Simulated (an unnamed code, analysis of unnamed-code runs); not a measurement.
# AlH3 (R-3c): Al_H, q = +1, part 2 of 2

How does the lattice of AlH3 (R-3c) respond to Al_H at charge +1, and which states lie at the filling edge? The model is a cell of 64 host atoms with 1 H taken out and 1 Al put in.

unnamed code; plane-wave PAW DFT, r2SCAN; relaxation and single points of a defect supercell at fixed charge in a uniform background.

So far: The structure; Relaxing the atoms, r2SCAN.

## Step 3: Single point on the relaxed structure

Level of this step: plane-wave PAW DFT, r2SCAN; single point of a charged defect supercell on the structure relaxed with r2SCAN; PAW set soft_1 (unnamed code).

The relaxed structure is kept and the sampling changed to a 2×2×2 shifted mesh. This run also reports how far each state near the gap is spread, and the spin density at the nuclei.

The sampling is now a 2×2×2 shifted mesh.

File qp1_M1.point/input.yaml:

```yaml
crystal:
  checkpoint: "../qp1_M1.relax_smeared.run"
  host: checkpoint
total_charge: 1
basis:
  ecutwfc: 500
  xc_grid: 2
hamiltonian:
  xc: r2scan
  pseudopotentials: { kind: paw, paw: { folder: soft_1 } }
kpoints:
  mp_grid: { grid: [2, 2, 2], shift: [0.5, 0.5, 0.5] }
magnetization:
  spin_polarized: true
  initial_magnetization: 1
  spin_locking: { lock_magnetization: hard }
scf:
  occupations: { method: fermi_dirac, width: 0.01 }
  max_iter: 80
output:
  forces: true
  eigenvalues: true
  charged_corrections:
    epsilon: [5.03, 5.03, 5.22]
    static_epsilon: [11.55, 11.55, 14.49]
    defect_position: [0.375, 0.561265, 0.688735]
  eigenstates: { localisation: true }
  populations: true
  efg: {}
  band_densities: [{ bands: [v1, v1] }, { bands: [c1, c1] }]
  write_density: true
  write_potential: true
  volumetric_format: npy
checkpoint:
  read: "../qp1_M1.relax_smeared.run"
  write: "../qp1_M1.point.run"
  compress: false
  write_wavefunctions: false
  write_every: 100000
```

Run with:

```bash
$ dft run input.yaml --threads 4 --pin off --max-ram 7536MiB --backend cpu --events-out ev --progress --plain --runs-dir out
```

Numbers of over 12 decimals in the logs are rounded to 6 here.

The program printed:

```text
[...]
crystal.checkpoint: the structure is that of <dir>, a `relax` run, at its step 14: its result, under r2scan at a charge of 1 e; 64 atoms read, 0 with a starting moment; crystal.structure_sha256 for this input is
[...]
Crystal: 64 atoms, lattice volume = 533.133 Å³
Basis set: ecut = 500 eV, 13517 PW (Γ), exchange–correlation on 144×144×144 points (8 copies of the dense FFT grid, shifted against one another)
Bands: 113, of which v1, the nominal top of the filled ones, is band 49 counted from 1 (48 counted from 0)
Symmetry: 1 space group operations
[...]
k-points: 4 of 8 (time reversal used)
[...]
Stability of the state it starts from, as read at its close in the collinear treatment: not read, because the mixer in use, unlike msr1, does not test its closes by its own steps (another_mixer); its run was given moments
Starting moments: Σ|m| = 1 μB on 64 of 64 sites; this step starts from the density that it was given
[...]
SCF iter  11: F=-9941.474708 eV  HF=-9941.474708 eV  |F-HF|=9.64e-11  |Δ(HF+E_count)|=   5.15e-9  Δρ=2.46e-7 (↑2.46e-7 ↓2.23e-7)  dr2=6.98e-10  dr2_τ=8.11e-12  dr2_m=4.75e-11  M=1.000 μB ∫|m|=1.093 μB  ethr=8.91e-12  ⟨swp⟩=6.1  Hψ=2848  notcnv=0
SCF 1 converged in 11 iterations: F = -9941.474708 eV  dr2 = 6.98e-10
[...]
this state was not tested for a lower state beside it, because the mixer in use, unlike msr1, does not test its closes by its own steps (another_mixer; see scf.mixing.algorithm and scf.lower_state_search)
SCF converged after 11 iterations
Magnetization: 1.0000 μB (49.0000 up, 48.0000 down)
Absolute magnetization: 1.0930 μB (∫|ρ↑−ρ↓|, with the PAW one-centre terms)
[...]
Per-site moments (μB) at R_I (Å): [(0.010703, 0.693276), (0.00775975, 0.701898), (0.00246146, 0.726453), [... 61 left out ...]
Free energy (F): -9941.474708 eV
[...]
Internal energy: -9941.474687 eV  (E = F + TS)
E sigma→0 (E₀):  -9941.474697 eV
Entropy (-TS):   -0.000021 eV (-0.000 meV/atom)
Fermi energy:    4.893455 (↑ 5.087178, ↓ 3.620419) eV
[...]
--- Forces (eV/Å), atoms counted from 1 ---
  atom   1  Al     0.02328900     0.01767967    -0.01913121
  atom   2  Al    -0.01325364     0.03972789     0.00297681
  [... 10 atoms left out ...]
  atom  13  H     -0.07902625     0.02598689    -0.00497921
  [... 9 atoms left out ...]
  atom  23  H     -0.01736112     0.10051018    -0.11769713
  [... 1 atom left out ...]
  atom  25  Al    -0.00448919     0.00318702     0.00554594
  [... 1 atom left out ...]
  atom  27  H     -0.08539140    -0.02608193    -0.02483743
  atom  28  Al    -0.05249820     0.02072661    -0.16884646
  atom  29  H     -0.08635675     0.03077680     0.07722823
  [... 1 atom left out ...]
  atom  31  H      0.08274009     0.03765993     0.05938121
  atom  32  H      0.05257953    -0.00447178     0.01884933
  [... 10 atoms left out ...]
  atom  43  H      0.01509850    -0.06837699     0.05141574
  [... 14 atoms left out ...]
  atom  58  Al    -0.00114165    -0.00921733    -0.03839918
  [... 6 atoms left out ...]
  max |Σ_I F_I| component: 3.48e-4 eV/Å
--- PAW observables at the nuclei: V_zz in 10²¹ V/m², potentials from the cell's mean, atoms counted from 1 ---
  [... 24 lines on atoms farther from the defect left out ...]
  atom  13  H  V_zz =    -0.500621   η = 0.6304   by run symmetry: allowed
            electrostatic potential = -38.860710 V   contact ρ = 2.952944 e/Å³   contact ρ_s (e/Å³): all electrons -0.029317, valence -0.029751
  [... 18 lines on atoms farther from the defect left out ...]
  atom  23  H  V_zz =    +1.166212   η = 0.2111   by run symmetry: allowed
[...]
atom  25  Al V_zz =    +0.675484   η = 0.8105   by run symmetry: allowed
[...]
atom  27  H  V_zz =    +1.235604   η = 0.1538   by run symmetry: allowed
[...]
atom  28  Al V_zz =    -2.003768   η = 0.2886   by run symmetry: allowed
[...]
atom  29  H  V_zz =    +1.192626   η = 0.1673   by run symmetry: allowed
[...]
atom  31  H  V_zz =    +1.167928   η = 0.1889   by run symmetry: allowed
[...]
atom  32  H  V_zz =    +1.243666   η = 0.1192   by run symmetry: allowed
[...]
atom  43  H  V_zz =    +1.258956   η = 0.1017   by run symmetry: allowed
[...]
atom  58  Al V_zz =    +1.026106   η = 0.3130   by run symmetry: allowed
[...]
F Makov-Payne    = n/a  (the rows are of the electrons' constant alone; dft place-levels tells what screens the charge)
[...]
--- Band table (eV; the first three rows and the last of 8) ---
[...]
[... further k-points left out ...]
--- Löwdin populations: 64 sites ---
  site symbol       q [e]    m [muB]
     0     Al      2.2068     0.0669
     1     Al      2.2054     0.0425
  [... 10 atoms left out ...]
    12      H      1.1766    -0.0084
  [... 9 atoms left out ...]
    22      H      1.2251    -0.0007
  [... 1 atom left out ...]
    24     Al      2.3747     0.0726
  [... 1 atom left out ...]
    26      H      1.2386    -0.0009
    27     Al      2.4964     0.0200
    28      H      1.2334    -0.0013
  [... 1 atom left out ...]
    30      H      1.2288    -0.0021
    31      H      1.2217    -0.0026
  [... 10 atoms left out ...]
    42      H      1.2277    -0.0025
  [... 14 atoms left out ...]
    57     Al      2.3415     0.0789
  [... 6 atoms left out ...]
  spilling = 0.009746 (of n_electrons = 97.000000)
--- Band densities, each state counted as filled ---
  window                                       electrons  max residual (eV)  cut levels
  bands: [v1, v1]                    1.000000 + 1.000000             2.6e-4           0
  bands: [c1, c1]                    1.000000 + 1.000000             3.0e-4           0
```

It took 80 s on 4 threads of Arm Neoverse V1, shared host; peak memory 2.2 GiB; 5.1 min of CPU time.

Under r2SCAN at a 2×2×2 shifted mesh the largest force component on this structure is 0.17 eV/Å, so it isn't at rest in these settings.

From eigenstates.tsv, first k-point; energies on the run's zero. The participation number counts the atoms that a state is spread over, of 64; bands count from 0.

| spin | band | energy (eV) | occupation | participation | largest share on | share |
| --- | --- | --- | --- | --- | --- | --- |
| down | 42 | 0.595 | 1.00 | 37.0 | H43 | 0.06 |
| down | 43 | 0.654 | 1.00 | 35.6 | H59 | 0.07 |
| down | 44 | 0.773 | 1.00 | 28.3 | H36 | 0.10 |
| down | 45 | 1.052 | 1.00 | 28.1 | H39 | 0.08 |
| down | 46 | 1.091 | 1.00 | 26.2 | H46 | 0.08 |
| down | 47 | 2.387 | 1.00 | 12.2 | Al28 | 0.21 |
| down | 48 | 4.776 | 0.00 | 46.6 | Al9 | 0.04 |
| down | 49 | 5.239 | 0.00 | 42.8 | Al28 | 0.07 |
| down | 50 | 5.544 | 0.00 | 55.8 | Al25 | 0.03 |
| down | 51 | 5.637 | 0.00 | 58.2 | Al18 | 0.03 |
| down | 52 | 5.899 | 0.00 | 51.3 | H15 | 0.04 |
| up | 43 | 0.632 | 1.00 | 34.9 | H59 | 0.07 |
| up | 44 | 0.751 | 1.00 | 28.1 | H36 | 0.10 |
| up | 45 | 1.030 | 1.00 | 28.3 | H39 | 0.08 |
| up | 46 | 1.072 | 1.00 | 26.1 | H46 | 0.07 |
| up | 47 | 2.310 | 1.00 | 12.6 | Al28 | 0.21 |
| up | 48 | 4.534 | 1.00 | 43.4 | Al9 | 0.05 |
| up | 49 | 5.164 | 0.00 | 43.1 | Al28 | 0.07 |
| up | 50 | 5.426 | 0.00 | 55.2 | Al25 | 0.03 |
| up | 51 | 5.549 | 0.00 | 57.4 | H43 | 0.03 |
| up | 52 | 5.769 | 0.00 | 51.6 | H15 | 0.04 |
| up | 53 | 6.333 | 0.00 | 54.2 | Al1 | 0.03 |

Löwdin populations of the atoms near the centre, and their excess over far atoms of the same element, which can also hold differences between inequivalent host sites (the log counts sites from 0):

| atom | distance from the centre (Å) | electrons | excess |
| --- | --- | --- | --- |
| Al28 | 1.55 | 2.496 | 0.291 |
| Al25 | 1.62 | 2.375 | 0.170 |
| Al58 | 1.75 | 2.341 | 0.136 |
| H29 | 2.34 | 1.233 | -0.003 |
| H23 | 2.37 | 1.225 | -0.011 |
| H13 | 2.37 | 1.177 | -0.060 |
| H27 | 2.39 | 1.239 | 0.002 |
| H43 | 2.42 | 1.228 | -0.008 |

The atoms' spheres hold 0.25 of the 1 μB, none over 0.02 μB.

Isotropic hyperfine couplings from the contact spin densities (Fermi contact term with core polarisation, no dipolar part), the largest:

| atom | isotope | distance from the centre (Å) | contact spin density (e/Å³) | A (MHz) |
| --- | --- | --- | --- | --- |
| Al9 | 27Al | 3.62 | 2.96 | 511.6 |
| Al18 | 27Al | 3.38 | 2.08 | 359.0 |
| Al50 | 27Al | 3.41 | 1.96 | 338.7 |
| Al34 | 27Al | 4.30 | 1.81 | 312.3 |
| Al58 | 27Al | 1.75 | 1.80 | 310.7 |
| Al25 | 27Al | 1.62 | 1.76 | 303.7 |
| Al1 | 27Al | 4.27 | 1.64 | 283.8 |
| Al41 | 27Al | 3.24 | 1.60 | 276.8 |
| Al33 | 27Al | 4.87 | 1.30 | 224.2 |
| Al2 | 27Al | 4.82 | 1.12 | 193.1 |

Spin density in the ab plane at fractional z = 0.689, through the centre, with atoms of Al and H within 0.45 Å of it.

Values in units of 1e-2 e/Å³, 13 rows by 16 columns, each cell a mean:
```
 0.1  0.0  0.1  0.1  0.0  0.2  0.4  0.3  0.1  0.1  0.3  0.2  0.0  0.1  0.2  0.2
 0.1  0.0  0.3  0.4  0.2  0.0  0.1  0.2  0.1  0.1  0.4  0.6  0.3  0.1  0.0  0.1
 0.0  0.0  0.2  0.5  0.4  0.4  0.1  0.0  0.1  0.0  0.2  0.3  0.3  0.3  0.1  0.0
 0.0  0.0  0.1  0.3  0.5  0.6  0.5  0.1  0.0  0.0  0.0  0.2  0.3  0.4  0.3  0.0
 0.0  0.0  0.0  0.0  0.2  0.5  0.5  0.2  0.0  0.0  0.0  0.0  0.1  0.2  0.2  0.1
 0.0  0.0  0.0  0.0 -0.1 -0.1  0.0  0.0  0.0  0.0  0.0  0.0  0.0  0.0 -0.1  0.0
 0.0  0.0  0.1  0.0  0.0  0.2  0.3  0.0 -0.1  0.1  0.1  0.0  0.0  0.0  0.1  0.0
 0.0  0.1  0.7  1.1  0.5  0.0  0.8  1.0  0.2  0.1  0.6  0.5  0.2  0.0  0.1  0.1
 0.1  0.0  0.5  1.5  2.3  1.1 -0.2  0.6  0.5  0.1  0.6  1.0  0.6  0.3  0.1  0.1
 0.0  0.0  0.0  0.3  1.0  2.1  0.7 -0.3  0.1  0.1  0.2  0.6  0.5  0.4  0.3  0.0
 0.0  0.0  0.0  0.0  0.2  0.9  1.1  0.2  0.0  0.0  0.0  0.1  0.3  0.4  0.3  0.1
 0.0  0.0  0.0  0.0  0.0  0.0  0.2  0.2  0.0  0.0  0.0  0.0  0.0  0.0  0.0  0.0
 0.0  0.0  0.0  0.0  0.1  0.2  0.2  0.0  0.0  0.0  0.0  0.0  0.0  0.1  0.1  0.0
```
Columns run along a (9.4 Å), rows up along b (9.4 Å). Atoms in or near the plane, at fractional coordinates: Al at (0.24, 0.24), H at (0.38, 0.04), H at (0.43, 0.31), Al at (0.26, 0.74), Al at (0.76, 0.26), H at (0.88, 0.07), Al at (0.75, 0.76), H at (0.88, 0.56), H at (0.94, 0.81).

Electrostatic potential energy in the ab plane at fractional z = 0.689, through the centre, with atoms of Al and H within 0.45 Å of it. With pseudopotentials it is smooth inside the atoms' cores, unlike the true potential.

Ten even steps from '_' (-13 eV) to '@' (8 eV), each cell a mean:
```
@@@@@@@@@@@@@@@@@@%%####%%@@@@@@@@%%@@@@@@@@%%%%%%%%
@@@@@@%%%%%%%%@@@@@@%%%%%%%%@@%%%%####%%%%@@@@%%%%%%
%%@@%%%%**++++##%%@@@@%%%%%%%%%%##==----**%%%%%%%%%%
@@@@%%##==..__::++##%%%%@@@@@@%%**::______==####%%@@
@@@@@@%%==__......==####@@@@@@@@##--__----__==++++%%
@@@@@@%%**..::==::..++**%%@@@@@@%%**..::++....++**%%
@@@@@@@@%%++......__==##%%@@@@@@@@%%++....____++##%%
@@@@@@@@@@%%++::....==##%%@@@@@@@@@@%%**--..::++%%@@
@@@@@@@@@@@@%%##**++**%%@@@@@@@@@@@@@@%%##++++##%%@@
@@@@@@@@@@@@@@@@%%%%%%@@@@@@@@@@@@@@@@@@@@++__::##@@
@@@@@@@@@@@@@@%%%%%%@@@@@@@@@@@@@@@@@@@@@@##..__==@@
@@@@@@@@@@@@%%%%####%%%%@@@@@@@@@@@@@@@@@@@@##--++%%
@@@@@@@@@@@@%%%%**++++##%%@@@@@@@@%%%%@@@@@@%%%%%%%%
%%@@%%%%%%%%%%%%##++==++##%%@@@@%%######%%%%@@%%%%%%
%%%%%%##++++**####**++++**##%%%%##++----==##%%%%%%%%
@@%%%%++::__..==****++++**##%%%%##==______::**%%%%@@
@@@@%%++....::..::++----##%%%%%%%%==__--++..::**##%%
@@@@%%##::..##++__--**++##%%@@@@%%##::..**--__==**%%
@@@@@@%%**..--++....**##%%@@@@@@@@%%**::....__--##%%
@@@@@@@@%%++::____..++%%@@@@@@@@@@@@%%##==::::==##%%
@@@@@@@@@@%%##==--==**%%@@@@@@@@@@@@@@@@%%++==**%%@@
@@@@@@@@@@@@@@%%++::++%%@@@@@@@@@@@@@@@@@@==__::%%@@
@@@@@@@@@@@@@@@@**____++@@@@@@@@@@@@@@@@@@##..__==@@
@@@@@@@@@@@@@@@@%%==__--%%@@@@@@@@@@@@@@@@@@##==**%%
```
Columns run along a (9.4 Å; values clipped at the 3rd and 97th percentile), rows up along b (9.4 Å). Atoms in or near the plane, at fractional coordinates: Al at (0.24, 0.24), H at (0.38, 0.04), H at (0.43, 0.31), Al at (0.26, 0.74), Al at (0.76, 0.26), H at (0.88, 0.07), Al at (0.75, 0.76), H at (0.88, 0.56), H at (0.94, 0.81).

Valence density in the ab plane at fractional z = 0.689, through the centre, with atoms of Al and H within 0.45 Å of it. It is the smooth field of the valence electrons, not physical close to the nuclei.

Ten steps, logarithmic in the rise over the least value, from '_' (0.0 e/Å³) to '@' (1.4 e/Å³), each cell a mean:
```
--::--======--::--++****++==::--======--::--==++++++
------========------======------========----========
----====++++============------==++++++==++++++++==--
----==++++++==++++****++==----==++++++==++**####**==
==----++++++====++**####++------++++++====**##%%##**
==::::--++++==--==**####**==::::--==++==--==**####**
==::..::--========++******==::..::--========++++**++
--..____::--==++++++++++==--::____..--==++****++====
..______..::==++++++++==--::..______..==**####**==--
..______..::--++++**++==--::......__..::++##@@%%**==
::....::::::--==++****++--::..::--::..::==**@@@@%%++
--::::--------==++****++==--::--====--::::==##%%##**
--::::--========++******++==----======--::--==++**++
--------========++******++========++++====----======
----====++++++++++******++======++++++++==++++++==--
----==++++++++++**######**======++++++====++******==
==--==++++====++**##%%%%**==----==++++==--++**####**
==----==++==----++**####**++--::--==++==----++####**
==::::::====----==++****++==::..::--====++==++++**++
--::....::--==++++++++====--..____..--==******++====
....____..::==**####**==::....______..==**####**==--
..__....__..--**##%%%%++--........__..::++%%@@%%**==
::..::::::..::==##@@@@##++::..::--::....==**@@@@##++
--::::------::--++##@@%%**--::--====--::::==**%%##++
```
Columns run along a (9.4 Å), rows up along b (9.4 Å). Atoms in or near the plane, at fractional coordinates: Al at (0.24, 0.24), H at (0.38, 0.04), H at (0.43, 0.31), Al at (0.26, 0.74), Al at (0.76, 0.26), H at (0.88, 0.07), Al at (0.75, 0.76), H at (0.88, 0.56), H at (0.94, 0.81).

From the caveats of place-levels on the r2SCAN run of this state at a 2×2×2 shifted mesh, each cut to its opening words:

- charge +1 (1 μB): it parts from the run at its places by a charge that spreads by about 2.4 Å along one vector (1.3 Å or more is wide), by its potential at epsilon [5.03, 5.03, [...]
- charge +1 (1 μB): a band-filling correction moves a carrier to the host's band edge, which changes its energy by -0.217 eV
- charge +1 (1 μB): its alignment with the host at atomic sites is doubtful: the cell is too small to show whether the defect's potential has decayed: take a larger one
- charge +1 (1 μB): its alignment with the host at atomic sites is doubtful: the bonds of the host's hydrogens, which are not read, differ in the charged cell from the host's by [...]
- charge +1 (1 μB): the host's ions (past the first shell or, of a walk that freed a part, those that it held) aren't shown at rest: they stand up to 0.295 Å off their sites, 0.86 [...]
- charge +1 (1 μB): the far atoms show a dipole or second moment of the defect's charge, for which the correction takes or leaves out 0.144 eV: further moments aren't read, and [...]
- charge +1 (1 μB): its sublattices stand up to 0.0305 Å off the host's, which by the two runs' forces adds about +0.04 eV to its energy against the host's, and moves the band [...]
- charge +1 (1 μB): its moments are held at its close (magnetization.spin_locking), by a field of 0.117 eV a Bohr magneton, and its energy and levels are of the state that this [...]
- charge +1 (1 μB): flagged: stability check not made

## Step 4: Summary of results

```yaml
charge: +1
total_moment: 1.00 μB, locked in the input
energy_gained_in_the_first_finished_relaxation_of_this_state_as_set_up: 14.36 eV, from the randomly displaced start
largest_displacement_from_the_ideal_sites: 1.55 Å
neighbours_of_al28: H 1.76, H 1.77, H 1.79, H 1.82, H 1.91, Al 2.57 Å
move_of_al28_off_its_site: 1.55 Å
states_at_the_filling_edge: highest filled above lowest empty
```

What this shows: At charge +1 the cell relaxes by 14.36 eV from its start (a figure that depends in part on that start) in its first finished relaxation; after the last one (r2SCAN) atoms stand up to 1.55 Å from the ideal sites. place-levels (r2SCAN) holds charge +1 at 1 μB, and puts (+2/+1) at 3.08 eV (with band filling) above the valence top, with a gap of 3.05 eV. The energy fell by 14.359 eV from the randomly displaced start; against the sites as typed, Al28 ends farthest off, by 1.55 Å, once the mean shift is taken out. Al28 ends 1.55 Å from where it was put, so the defect's name tells the start alone. Against a neutral run at the same places, place-levels reads the difference in charge as wide (2.37 Å where it is widest against the cell, wide from 1.26 Å); the carrier so read can be that of either run. Under r2SCAN at a 2×2×2 shifted mesh, the highest filled level lies above the lowest empty one, over k-points or spin channels, under a smearing of 0.01 eV. Under r2SCAN at a 2×2×2 shifted mesh, the place-levels run that reads this state adds a band-filling term of -0.22 eV, which it does where it finds carriers beyond a band edge of the host. Under r2SCAN the spin or a carrier reads as spread out; as far as it is, those hyperfine couplings shrink as the cell grows and aren't those of a centre alone. Keep in mind: the images are only 8.9 Å apart; r2SCAN makes the gap too small and tends to spread out bound carriers; force components of up to 0.17 eV/Å remain in a run at the final settings.

[Logs are printed without paths, hosts, clocks, repeated set-up lines and the standing remarks that a program may print on its own settings, such as how far it seeks lower states.]

[Hosts, paths, dates, database ids (printed as entryN), source tags and the programs' standing remarks are cut or masked in the printed files.]

[A defect's name tells the site on which it was built; relaxed atoms can leave that site.]

[For some hosts the program warned that the k-mesh of the response run may be too coarse for force constants and the static dielectric constant; such warnings are not shown here.]
